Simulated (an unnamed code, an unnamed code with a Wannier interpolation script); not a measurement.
**CaSnO3 (R-3): what limits a Wannier interpolation of GW**

Aim: vary the Wannier model and the GW settings for CaSnO3 (R-3) and see what the interpolated bands lose.

Calculated with the unnamed code; maximally localised Wannier functions, LDA, plane waves, PAW.

## Step 1: The starting structure

It takes space group R-3 (No. 148, trigonal). The conventional cell has a = 5.487 Å, b = 5.487 Å, c = 15.287 Å, α = 90.00°, β = 90.00°, γ = 120.00°. Nearest to Ca lie 6 O at 2.28 to 2.44 Å. Nearest to Sn lie 6 O at 2.06 to 2.12 Å. O has 2 Sn at 2.06 to 2.12 Å and 2 Ca at 2.28 to 2.44 Å nearest. Farther neighbours and most contacts between anions are not listed.

Geometry: measured cell, ions relaxed with LDA. The runs that relaxed it are not among those shown. The default PAW set here is soft_2. Its files were made with PBE.

## Step 2: Wannier model on 8×8×8

Localised functions give a small Hamiltonian that interpolates between mesh points at no cost.

The input, input.yaml:

```yaml
crystal:
  lattice:
    - [2.7435189152, 1.5839713842, 5.0955018022]
    - [-2.7435189152, 1.5839713842, 5.0955018022]
    - [0.0, -3.1679427685, 5.0955018022]
  atoms:
    - { symbol: Ca, position: [0.6382321708, 0.6382321708, 0.6382321708] }
    - { symbol: Ca, position: [0.3617678292, 0.3617678292, 0.3617678292] }
    - { symbol: Sn, position: [0.8458427573, 0.8458427573, 0.8458427573] }
    - { symbol: Sn, position: [0.1541572427, 0.1541572427, 0.1541572427] }
    - { symbol: O, position: [0.7909799482, 0.0357120763, 0.4445646786] }
    - { symbol: O, position: [0.0357120763, 0.4445646786, 0.7909799482] }
    - { symbol: O, position: [0.4445646786, 0.7909799482, 0.0357120763] }
    - { symbol: O, position: [0.2090200518, 0.9642879237, 0.5554353214] }
    - { symbol: O, position: [0.9642879237, 0.5554353214, 0.2090200518] }
    - { symbol: O, position: [0.5554353214, 0.2090200518, 0.9642879237] }
kpoints:
  mp_grid: { grid: [4, 4, 4] }
hamiltonian:
  xc: lda
scf:
  occupations: { method: fixed }
  n_extra_bands: 70
output:
  wannier:
    kmesh: [8, 8, 8]
    projections:
      - { species: O, l: p, shell: 2 }
      - { species: Sn, l: s, shell: 5 }
      - { species: Sn, l: p, shell: 5 }
    minimise: true
    write_hr: true
    seedname: w
    conv_tol: 1.0e-07
    max_iter: 4000
    disentanglement:
      window: [0.53, 19.71]
      frozen_window: [0.53, 13.33]
      conv_tol: 1.0e-08
```

On the command line:

```console
$ dft run input.yaml --threads 3 --pin off --max-ram 92160MiB --backend cuda --events-out ev --progress --plain --runs-dir out --devices 1 --max-vram 13GiB
```

Numbers of over 12 decimals in the logs are rounded to 6 here.

What it wrote:

```text
scf.n_extra_bands = 70 over 42 filled bands (N_el = 84.0): the run solves 112 bands
GPUs: using 1 of 1 available (devices: 1).
Engine: dft, x86_64-unknown-linux-gnu
Pseudopotentials: kind: paw
Pseudopotential: Ca, paw, valence charge 10, recommended cutoff 420 eV (normal), Ca.paw
Pseudopotential: Sn, paw, valence charge 14, recommended cutoff 420 eV (normal), Sn.paw
Pseudopotential: O, paw, valence charge 6, recommended cutoff 420 eV (normal), O.paw
Functional definition: SPW92
  exchange = slater_x
  correlation = pw_c
device memory: the entry about to start is reckoned to put 4.6 GiB on a device that reports 33.8 GiB free (of which the cap on the GPU budget leaves the run 13.0 GiB)
GPU FFT provider: cuFFT
GPU libraries: cuBLAS 13.8.2, cuFFT 12.4.0, cuSOLVER 12.3.4
Crystal: 10 atoms, lattice volume = 132.860 Å³
Basis set: ecut = 420 eV, 2579 PW (Γ)
Bands: 112, of which v1, the nominal top of the filled ones, is band 42 counted from 1 (41 counted from 0)
Symmetry: 6 space group operations
Space group: R-3 (ITA 148), of the structure as read, at distance tolerance 5.1e-5 Å
k-points: 14 of 64
Non-local potential: Ca, projectors of the file, l = 0: 3, l = 1: 2, l = 2: 2
Non-local potential: Sn, projectors of the file, l = 0: 2, l = 1: 2, l = 2: 2, l = 3: 2
Non-local potential: O, projectors of the file, l = 0: 2, l = 1: 2, l = 2: 1
PAW form: soft (Blöchl's): semilocal exchange-correlation on the pseudo side does not see the compensation charge
PAW frozen core: Ca, regenerated for the run's functional, and the local potential with it (the file was generated under x = pbe(κ = 0.804, μ = 0.219515), c = pbe(β = 0.066725))
PAW frozen core: Sn, regenerated for the run's functional, and the local potential with it (the file was generated under x = pbe(κ = 0.804, μ = 0.219515), c = pbe(β = 0.066725))
PAW frozen core: O, regenerated for the run's functional, and the local potential with it (the file was generated under x = pbe(κ = 0.804, μ = 0.219515), c = pbe(β = 0.066725))
PAW one-centre angular grid: Ca, 110 points (default); XC on 64 Gauss nodes
PAW one-centre angular grid: Sn, 590 points (default); XC on 64 Gauss nodes
PAW one-centre angular grid: O, 110 points (default); XC on 64 Gauss nodes
Initial density: superposition of atomic densities (neutral atoms: chi_scale 0, normalization atom), corrected by the library's trained network
Initial wavefunctions: pseudopotential atomic-orbital guess
GPU buffer pool allocated for 91125 grid points (all kernels)
GPU transforms: local potential and band sums: pruned to the plane-wave sphere, on 45×45×45
Functional: x = slater, c = lda
SCF iter   1: F=—  HF=-18644.395016 eV  |F-HF|=—  |Δ(HF+E_count)|=         —  Δρ=1.66e-2  dr2=3.21e-1  ethr=1.77e-3  ⟨swp⟩=4.4  Hψ=5800  notcnv=0  defer=949
preconditioner: auto → Resta (q_TF=auto, 2.528 Å⁻¹)  ε∞=1.9  [insulator: Δε(μ)=2.959 eV  Ē_g=30.309 eV  n_scr=34 (ndim 8)  ℏωp=28.8 eV  f_vac=0.045  ε∞_Penn≈1.9]
SCF iter   2: F=—  HF=-18644.310129 eV  |F-HF|=—  |Δ(HF+E_count)|=   8.49e-2  Δρ=6.25e-3  dr2=2.45e-2  ethr=3.82e-4  ⟨swp⟩=2.1  Hψ=1922  notcnv=0  defer=952
SCF iter   3: F=—  HF=-18644.302366 eV  |F-HF|=—  |Δ(HF+E_count)|=   7.76e-3  Δρ=2.04e-3  dr2=3.13e-3  ethr=2.91e-5  ⟨swp⟩=2.2  Hψ=1020  notcnv=0  defer=952
SCF iter   4: F=—  HF=-18644.301403 eV  |F-HF|=—  |Δ(HF+E_count)|=   9.63e-4  Δρ=5.11e-4  dr2=1.83e-4  ethr=3.73e-6  ⟨swp⟩=3.0  Hψ=1265  notcnv=0  defer=952
SCF iter   5: F=—  HF=-18644.300990 eV  |F-HF|=—  |Δ(HF+E_count)|=   4.13e-4  Δρ=4.93e-5  dr2=2.94e-6  ethr=2.18e-7  ⟨swp⟩=2.0  Hψ=1265  notcnv=0  defer=943
SCF iter   6: F=—  HF=-18644.301297 eV  |F-HF|=—  |Δ(HF+E_count)|=   3.07e-4  Δρ=1.42e-5  dr2=1.92e-7  ethr=3.50e-9  ⟨swp⟩=2.0  Hψ=894  notcnv=0  defer=898
SCF iter   7: F=-18644.301297 eV  HF=-18644.301297 eV  |F-HF|=1.36e-9  |Δ(HF+E_count)|=   9.58e-8  Δρ=2.00e-6  dr2=4.29e-9  ethr=1.19e-10  ⟨swp⟩=14.8  Hψ=12843  notcnv=0
SCF 1 converged in 7 iterations: F = -18644.301297 eV  dr2 = 4.29e-9
[...]
device memory: the entry about to start is reckoned to put 5.6 GiB (of the 5.7 GiB reckoned in all, the device holds 0.1 GiB already) on a device that reports 33.6 GiB free (of which the cap on the GPU budget leaves the run 12.9 GiB)
NSCF: frozen V_eff on 14 k-points
[...]
device memory: the entry about to start is reckoned to put 4.5 GiB on a device that reports 33.8 GiB free (of which the cap on the GPU budget leaves the run 13.0 GiB)
NSCF: frozen V_eff on 92 k-points
the Wannier pass solved 92 of the 512 points of its mesh, and has the states at the others by symmetry: states obtained by the crystal's operations at points that were solved too leave a residual of 3.38e-13 eV (read by the count's bands and the next), within 1.67e-5 eV
SCF converged after 7 iterations
Free energy (F): -18644.301297 eV
Harris-Foulkes:  -18644.301297 eV  (|F-HF|=1.36e-9)
Internal energy: -18644.301297 eV  (E = F + TS)
E sigma→0 (E₀):  -18644.301297 eV
Fermi energy:    7.228594 eV
--- Per-component energies (eV) ---
  E_band       = -394.929141
  E_kinetic    = 1986.735233
  E_local      = -5187.762430  (includes V_loc(G=0)·N_el)
  E_nonlocal   = 383.503540
  E_hartree    = 2307.490515
  E_xc         = -1461.652538
  E_vxc        = -1096.279773  (∫ρ·V_xc dr)
  E_paw        = -10526.549331  (= ΣΔE_a)
  E_vpaw       = -1096.124171  (= ΣTr[D̂ρ^β])
  E_aug_tail   = 0.014849  (compensation charges beyond the density's cutoff)
  E_ewald      = -6148.078792
  E_core_change = 1.997657  (= ΣΔE_core)
  E_smearing   = -0.000000  (= −TS)
  E_closure    = 0.000000  (closes the sum)
  Σ components = -18644.301297   (vs F -18644.301297, Δ=0.00e0)
--- Band table (eV; the first three rows and the last of 14) ---
  k-point 0: bands = [... 38 lower, 6.9126, 6.9126, 6.9527, 6.9527, 10.3311, 13.5020, 14.0049, 14.3208, ... 66 higher]
  k-point 1: bands = [... 38 lower, 6.8454, 6.9709, 6.9913, 7.1236, 11.2812, 13.2860, 13.7696, 14.0593, ... 66 higher]
  k-point 2: bands = [... 38 lower, 6.9462, 6.9780, 6.9926, 7.1210, 12.3484, 12.8660, 13.8522, 13.9990, ... 66 higher]
  k-point 13: bands = [... 38 lower, 6.9654, 6.9654, 7.1475, 7.1475, 11.6858, 13.2760, 13.8560, 14.5286, ... 66 higher]
Wannier search: line search 1 of at most 4000: gauge-dependent spread (as the search counts it) 6.8042868 Å², largest recent change 2.8e0 Å² and fall left 2.1e-2 Å² against conv_tol 1.0e-7 Å², 0 stops escaped
```

Run time: 46 s. Hardware: 1 × NVIDIA H100 80GB HBM3 (shared by 6 runs) with 3 threads of AMD EPYC 7R13 (Zen 3), shared host; peak memory 1.9 GiB.

Numbers from this step:

| Quantity | Value |
| --- | --- |
| gauge-invariant spread | 43.75 Å² |
| diagonal spread | 0.06601 Å² |
| off-diagonal spread | 3.702 Å² |
| total spread | 47.52 Å² |
| least projectability | 0.3843 |
| localisation steps | 18 |
| disentanglement steps | 365 |
| r.m.s. interpolation error | 4.15e-4 eV |
| r.m.s. error near the gap | 4.83e-4 eV |

Near the gap the model misses directly solved bands by 0.5 meV r.m.s. and by 8 meV at most in the window tested. This tests the starting bands, not the corrections carried with them.

## Step 3: Wannier model on 4×4×4

Edit input.yaml of step 2 so:

```diff
@@ -25,3 +25,3 @@
   wannier:
-    kmesh: [8, 8, 8]
+    kmesh: [4, 4, 4]
     projections:
```

What it wrote:

```text
[...]
GPUs: using 1 of 1 available (devices: 1).
[...]
GPU FFT provider: cuFFT
GPU libraries: cuBLAS 13.8.2, cuFFT 12.4.0, cuSOLVER 12.3.4
Crystal: 10 atoms, lattice volume = 132.860 Å³
Basis set: ecut = 420 eV, 2579 PW (Γ)
Bands: 112, of which v1, the nominal top of the filled ones, is band 42 counted from 1 (41 counted from 0)
Symmetry: 6 space group operations
[...]
k-points: 14 of 64
[...]
GPU buffer pool allocated for 91125 grid points (all kernels)
[...]
SCF iter   1: F=—  HF=-18644.395016 eV  |F-HF|=—  |Δ(HF+E_count)|=         —  Δρ=1.66e-2  dr2=3.21e-1  ethr=1.77e-3  ⟨swp⟩=4.4  Hψ=5800  notcnv=0  defer=949
[...]
SCF iter   7: F=-18644.301297 eV  HF=-18644.301297 eV  |F-HF|=1.36e-9  |Δ(HF+E_count)|=   9.58e-8  Δρ=2.00e-6  dr2=4.29e-9  ethr=1.19e-10  ⟨swp⟩=14.8  Hψ=12843  notcnv=0
SCF 1 converged in 7 iterations: F = -18644.301297 eV  dr2 = 4.29e-9
[...]
NSCF: frozen V_eff on 14 k-points
[...]
SCF converged after 7 iterations
Free energy (F): -18644.301297 eV
[...]
Internal energy: -18644.301297 eV  (E = F + TS)
E sigma→0 (E₀):  -18644.301297 eV
Fermi energy:    7.228594 eV
[...]
--- Band table (eV; the first three rows and the last of 14) ---
  k-point 0: bands = [... 38 lower, 6.9126, 6.9126, 6.9527, 6.9527, 10.3311, 13.5020, 14.0049, 14.3208, ... 66 higher]
  k-point 1: bands = [... 38 lower, 6.8454, 6.9709, 6.9913, 7.1236, 11.2812, 13.2860, 13.7696, 14.0593, ... 66 higher]
  k-point 2: bands = [... 38 lower, 6.9462, 6.9780, 6.9926, 7.1210, 12.3484, 12.8660, 13.8522, 13.9990, ... 66 higher]
  k-point 13: bands = [... 38 lower, 6.9654, 6.9654, 7.1475, 7.1475, 11.6858, 13.2760, 13.8560, 14.5286, ... 66 higher]
[...]
```

Wall time 13 s (1 × NVIDIA H100 80GB HBM3 (shared by 6 runs) with 3 threads); peak memory 1.1 GiB; 20 s of CPU time.

This step gave:

```yaml
gauge_invariant_spread: 38.53 Å²
diagonal_spread: 0.05295 Å²
off_diagonal_spread: 3.712 Å²
total_spread: 42.30 Å²
least_projectability: 0.3833
localisation_steps: 16
disentanglement_steps: 74
r_m_s_interpolation_error: 0.003487 eV
r_m_s_error_near_the_gap: 0.003917 eV
```

Near the gap the model misses directly solved bands by 3.9 meV r.m.s. and by 54 meV at most in the window tested. This tests the starting bands, not the corrections carried with them.

Frozen up to 6.08 eV; above it the model need not follow the bands. Electronic bands along the path, in eV, zero at the valence-band top; v1 is the highest filled band, c1 the lowest empty one:

```csv
point,v4,v3,v2,v1,c1,c2,c3,c4
Γ,-0.34,-0.34,-0.30,-0.30,3.08,6.25,7.71,9.91
halfway,-0.33,-0.33,-0.17,-0.17,3.74,6.06,7.26,9.74
T,-0.28,-0.28,-0.10,-0.10,4.44,6.03,6.71,9.63
halfway,-0.47,-0.34,-0.08,-0.02,4.66,5.99,7.06,8.96
H2,-0.36,-0.32,-0.26,-0.12,5.17,5.48,7.59,8.28
jump to H0,-0.36,-0.32,-0.26,-0.12,5.17,5.48,7.59,8.28
halfway,-0.39,-0.32,-0.17,-0.04,5.13,5.55,7.64,8.27
L,-0.30,-0.27,-0.26,-0.13,5.10,5.62,7.81,8.15
halfway,-0.40,-0.28,-0.26,-0.13,4.03,6.04,8.18,8.83
Γ,-0.34,-0.34,-0.30,-0.30,3.08,6.25,7.71,9.91
halfway,-0.38,-0.30,-0.14,-0.07,4.32,6.01,8.42,8.54
S0,-0.36,-0.26,-0.22,-0.14,5.23,5.39,7.65,8.14
jump to S2,-0.36,-0.26,-0.22,-0.14,5.23,5.39,7.65,8.14
halfway,-0.45,-0.37,-0.21,-0.19,5.05,5.50,7.70,8.31
F,-0.50,-0.45,-0.22,-0.21,4.96,5.55,7.82,8.34
halfway,-0.51,-0.35,-0.17,-0.03,4.10,6.06,7.88,8.80
Γ,-0.34,-0.34,-0.30,-0.30,3.08,6.25,7.71,9.91
```

The same for Kohn-Sham, solved directly:

```csv
point,v4,v3,v2,v1,c1,c2,c3,c4
Γ,-0.34,-0.34,-0.30,-0.30,3.08,6.25,6.75,7.07
T,-0.28,-0.28,-0.10,-0.10,4.44,6.03,6.61,7.28
H2,-0.37,-0.32,-0.26,-0.11,5.18,5.48,6.41,6.70
H0,-0.37,-0.32,-0.26,-0.11,5.18,5.48,6.41,6.70
L,-0.30,-0.27,-0.26,-0.13,5.10,5.62,6.60,6.75
Γ,-0.34,-0.34,-0.30,-0.30,3.08,6.25,6.75,7.07
S0,-0.36,-0.26,-0.22,-0.14,5.24,5.39,6.29,6.71
S2,-0.36,-0.26,-0.22,-0.14,5.24,5.39,6.29,6.71
F,-0.50,-0.45,-0.22,-0.21,4.96,5.55,6.31,6.80
Γ,-0.34,-0.34,-0.30,-0.30,3.08,6.25,6.75,7.07
```

## Step 4: A faulty Wannier input

Edit input.yaml of step 3 so:

```diff
@@ -35,5 +35,2 @@
     max_iter: 4000
-    disentanglement:
-      window: [0.53, 19.71]
-      frozen_window: [0.53, 13.33]
-      conv_tol: 1.0e-08
+    disentanglement: { window: [0.53, 19.71] }
```

What it wrote:

```text
[...]
GPUs: using 1 of 1 available (devices: 1).
[...]
GPU FFT provider: cuFFT
GPU libraries: cuBLAS 13.8.2, cuFFT 12.4.0, cuSOLVER 12.3.4
Crystal: 10 atoms, lattice volume = 132.860 Å³
Basis set: ecut = 420 eV, 2579 PW (Γ)
Bands: 112, of which v1, the nominal top of the filled ones, is band 42 counted from 1 (41 counted from 0)
Symmetry: 6 space group operations
[...]
k-points: 14 of 64
[...]
GPU buffer pool allocated for 91125 grid points (all kernels)
[...]
SCF iter   1: F=—  HF=-18644.395016 eV  |F-HF|=—  |Δ(HF+E_count)|=         —  Δρ=1.66e-2  dr2=3.21e-1  ethr=1.77e-3  ⟨swp⟩=4.4  Hψ=5800  notcnv=0  defer=949
[...]
SCF iter   7: F=-18644.301297 eV  HF=-18644.301297 eV  |F-HF|=1.36e-9  |Δ(HF+E_count)|=   9.58e-8  Δρ=2.00e-6  dr2=4.29e-9  ethr=1.19e-10  ⟨swp⟩=14.8  Hψ=12843  notcnv=0
SCF 1 converged in 7 iterations: F = -18644.301297 eV  dr2 = 4.29e-9
[...]
SCF converged after 7 iterations
Free energy (F): -18644.301297 eV
[...]
Internal energy: -18644.301297 eV  (E = F + TS)
E sigma→0 (E₀):  -18644.301297 eV
Fermi energy:    7.228594 eV
[...]
--- Band table (eV; the first three rows and the last of 14) ---
  k-point 0: bands = [... 38 lower, 6.9126, 6.9126, 6.9527, 6.9527, 10.3311, 13.5020, 14.0049, 14.3208, ... 66 higher]
  k-point 1: bands = [... 38 lower, 6.8454, 6.9709, 6.9913, 7.1236, 11.2812, 13.2860, 13.7696, 14.0593, ... 66 higher]
  k-point 2: bands = [... 38 lower, 6.9462, 6.9780, 6.9926, 7.1210, 12.3484, 12.8660, 13.8522, 13.9990, ... 66 higher]
  k-point 13: bands = [... 38 lower, 6.9654, 6.9654, 7.1475, 7.1475, 11.6858, 13.2760, 13.8560, 14.5286, ... 66 higher]
[...]
```

Elapsed: 11 s, on 1 × NVIDIA H100 80GB HBM3 (shared by 6 runs) with 3 threads; peak memory 1.1 GiB; 15 s of CPU time.

This step gave:

| Item | Value |
| --- | --- |
| gauge-invariant spread | 32.16 Å² |
| diagonal spread | 0.04115 Å² |
| off-diagonal spread | 3.213 Å² |
| total spread | 35.42 Å² |
| least projectability | 0.3954 |
| localisation steps | 16 |
| disentanglement steps | 168 |
| r.m.s. interpolation error | 0.2120 eV |
| r.m.s. error near the gap | 0.2376 eV |

No frozen window. The electronic bands at the labelled points (eV, zero at the valence-band top; v1 is the highest filled band, c1 the lowest empty one):

```csv
point,v4,v3,v2,v1,c1,c2,c3,c4
Γ,-0.24,-0.24,-0.15,-0.15,3.22,6.36,7.70,10.02
halfway,-0.18,-0.18,-0.07,-0.07,3.82,6.27,7.27,9.80
T,-0.11,-0.11,-0.06,-0.06,4.50,6.29,6.77,9.60
halfway,-0.24,-0.14,-0.01,0.00,4.92,6.31,7.10,9.01
H2,-0.21,-0.18,-0.04,-0.03,5.56,6.01,7.67,8.45
jump to H0,-0.21,-0.18,-0.04,-0.03,5.56,6.01,7.67,8.45
halfway,-0.23,-0.12,-0.04,0.00,5.53,5.87,7.93,8.33
L,-0.18,-0.09,-0.08,-0.04,5.31,5.94,8.17,8.23
halfway,-0.24,-0.21,-0.07,-0.02,4.14,6.29,8.20,8.94
Γ,-0.24,-0.24,-0.15,-0.15,3.22,6.36,7.70,10.02
halfway,-0.23,-0.16,-0.02,0.00,4.47,6.24,8.46,8.79
S0,-0.23,-0.12,-0.10,-0.01,5.65,5.88,7.82,8.24
jump to S2,-0.23,-0.12,-0.10,-0.01,5.65,5.88,7.82,8.24
halfway,-0.28,-0.17,-0.09,0.02,5.46,6.05,7.85,8.31
F,-0.29,-0.19,-0.08,0.02,5.38,6.10,7.92,8.33
halfway,-0.27,-0.20,-0.10,0.04,4.28,6.30,7.96,8.93
Γ,-0.24,-0.24,-0.15,-0.15,3.22,6.36,7.70,10.02
```

The same for Kohn-Sham, solved directly:

(Unchanged from step 3.)

The fault put into this input: nothing frozen.

(Part 1 of 2 ends here.)

[Paths, hosts, dates, memory and timing lines, banners, echoed tables and standing remarks are left out of the program output.]

[Logs are printed without paths, hosts, clocks, repeated set-up lines and the standing remarks that a program may print on its own settings, such as how far it seeks lower states.]

[Runs of the session that timed out or met a known fault of the program may be left out.]

[Hosts, paths, dates, database ids (printed as entryN), source tags and the programs' standing remarks are cut or masked in the printed files.]
